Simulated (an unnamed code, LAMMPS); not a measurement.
# Which site? a vacancy of Y in amorphous 64SiO2-25Y2O3-11Al2O3 (mol %) (164 atoms): runs compared

Aim: make a vacancy of Y at several sites of amorphous 64SiO2-25Y2O3-11Al2O3 (mol %) (164 atoms), relax each, and compare their energies.

Computed with the unnamed code: Kohn-Sham DFT, LDA, PAW (set soft_1), plane waves.

## 1. The cell as built

The cell holds 164 atoms: 28 Si, 22 Y, 10 Al and 104 O. Cell: a = 13.034 Å, b = 13.034 Å, c = 13.034 Å, α = 90.0°, β = 90.0°, γ = 90.0°. 164 atoms (28 Si, 22 Er, 10 Al, 104 O) placed at random at 4.5 g/cm³, melted at 5000 K for 10 ps at fixed volume with the Morse and Coulomb pair potential with partial charges (Pedone, Malavasi, Menziani, Cormack and Segre, J. Phys. Chem. B 110, 11780 (2006)). Quenched from 5000 K to 300 K at 1000 K/ps and fixed volume, held 10 ps at zero pressure, then minimised at fixed cell. Then Er was replaced by Y and the cell scaled by 1.01 (the potential has no terms for the new elements, so the cell is a start for a DFT relaxation).

What the set-up can't give: The quench rate of 1000 K/ps is many orders above laboratory rates, so the cell is likely richer in defects and strain than a real sample. The network of bonds at the start is that of the classical potential that made the cell, and needn't be the one that DFT or experiment would give. The Brillouin zone is sampled at Γ only, in a cell whose shortest periodic width is 13 Å.

## 2. The reference run

The reference is a single point at the end of the relaxation.

Every defect cell starts from the geometry of this run and is relaxed in the fixed cell.

Its input, with most atom lines left out:

```yaml
crystal:
  lattice:
    - [13.03386, 0.0, 0.0]
    - [0.0, 13.03386, 0.0]
    - [0.0, 0.0, 13.03386]
  atoms:
    - { symbol: Si, position: [0.73954, 0.1847, 0.82976] }
    - { symbol: Si, position: [0.96734, 0.31297, 0.12604] }
    - { symbol: Si, position: [0.42497, 0.02666, 0.99766] }
    - { symbol: Si, position: [0.9493, 0.0703, 0.79439] }
    - { symbol: Si, position: [0.62405, 0.2523, 0.65001] }
    - { symbol: Si, position: [0.14003, 0.45799, 0.90705] }
    - { symbol: Si, position: [0.97781, 0.35359, 0.682] }
    [... atom lines 8 to 164 left out ...]
kpoints:
  mp_grid: { grid: [1, 1, 1] }
hamiltonian:
  xc: lda
  pseudopotentials: { kind: paw, paw: { folder: soft_1 }, xc_functional: pbe }
scf:
  occupations: { method: fermi_dirac, width: 0.05 }
output:
  forces: true
  stress: true
  populations: intrinsic
  dos:
    method: { smearing: { sigma: 0.08 } }
    de: 0.1
    projected: { site_lists: { Al: [Al], O: [O], Si: [Si], "Y": ["Y"] } }
  eigenvalues: true
  write_density: true
  write_potential: true
  volumetric_format: npy
```

```
free energy per atom   : -991.2230 eV/atom
r.m.s. force component : 0.01055 eV/Å
pressure               : -4.968 GPa
```

Filled and empty levels are parted by 3.75 eV (at Γ alone); a local or semilocal functional tends to put such gaps too low. In a disordered cell it changes from sample to sample, and tail or defect levels can set it.

## 3. The runs

Each row is one run, on 4 threads of Arm Neoverse V1, shared host. The free energy is the program's total, comparable only between runs with the same functional, potentials and atoms.

```csv
run,atoms,outcome,"ionic steps, all passes",free energy (eV),time,host memory (GiB)
Single point at the start,164,converged,-,-162553.401,62 s,3.5
Relaxation,164,converged,23,-162560.565,14 min,3.5
Single point at the relaxed geometry,164,converged,-,-162560.565,1.8 min,3.6
"Vacancy of Y, site Y45",163,converged,15,-158802.323,39 min,6.3
"Vacancy of Y, site Y49",163,cut at the time limit,20,-158802.465,55 min,6.3
"Vacancy of Y, site Y29",163,cut at the time limit,7,-158800.654,27 min,6.3
```

The surroundings of site Y49, the cheapest one, where its relaxation stopped: 10 atoms, nearest first, with positions taken from that point. Atoms keep their numbers of the cell before the removal, where the removed atom was number 49.

```csv
atom,x,y,z,distance (Å),bonds
O88,1.86,0.49,-1.59,2.50,2
O160,-2.21,-0.91,0.73,2.50,3
O140,0.44,-1.96,-1.56,2.54,3
O123,0.47,2.16,1.26,2.55,2
O127,-2.05,1.72,0.48,2.72,3
O87,-0.10,1.14,-2.50,2.74,2
O161,0.59,-0.50,2.69,2.80,3
Y31,-1.64,-1.95,-1.45,2.93,6
Si13,-0.83,2.79,0.57,2.96,4
Y42,-1.65,0.16,2.93,3.37,6
```

The column of bonds counts only the pairs O-Si within 2.16 Å, O-Y within 3.00 Å, O-Al within 2.33 Å; other neighbours, such as metal atoms beside each other in a compound, aren't counted, and periodic images can show an atom twice.

## 4. The sites compared

All these cells hold the same atoms, so their energies can be compared with no chemical potential.

```csv
site,neighbours,mean distance (Å),atoms within 6 Å,energy over the best site (eV),before relaxation (eV),gain on relaxing (eV),moment (μB)
Y49 *,O7,2.40,62,0.00,0.99,3.21,-
Y45,O5,2.26,67,0.14,0.00,2.08,3.0
Y29 *,O6,2.32,67,1.81,1.12,1.53,-
```

* The relaxation didn't finish, so this cell's energy would fall further, and differences against it can move either way. Neighbours are those of the relaxed host within 3.00 Å (O-Y); other pairs aren't counted.

## 5. Outcome

The cheapest site is Y49 (7 neighbours, O7, relaxation unfinished); the dearest, Y29 (6 neighbours, O6, relaxation unfinished), costs 1.8 eV more. By coordination the energies over the best site are 0.14 eV with 5 neighbours, 1.81 eV with 6 neighbours and 0.00 eV with 7 neighbours. Relaxation changes the order: the best site before relaxing was Y45.

**Limits.** Defects are neutral and interact with their images. The reference ran with fermi-dirac smearing of 0.05 eV, but 3 of the 3 defect cells with fermi-dirac smearing of 0.025 eV, spin polarised. In a disordered cell the relaxation can also rearrange atoms far from the site. In the spin-polarised runs the search for a state of lower energy was switched off. Only 3 of the 22 Y sites were tried; unless symmetry makes the others alike to these, a cheaper one may exist. A local or local or semilocal functional tends to spread out the unpaired spin of such defects. The pressure of -5.0 GPa says that the cell would shrink at this level of theory.

The DFT runs together took 2.3 h of wall time.

[Logs are printed without paths, hosts, clocks, repeated set-up lines and the standing remarks that a program may print on its own settings, such as how far it seeks lower states.]

[Hosts, paths, dates, database ids (printed as entryN), source tags and the programs' standing remarks are cut or masked in the printed files.]
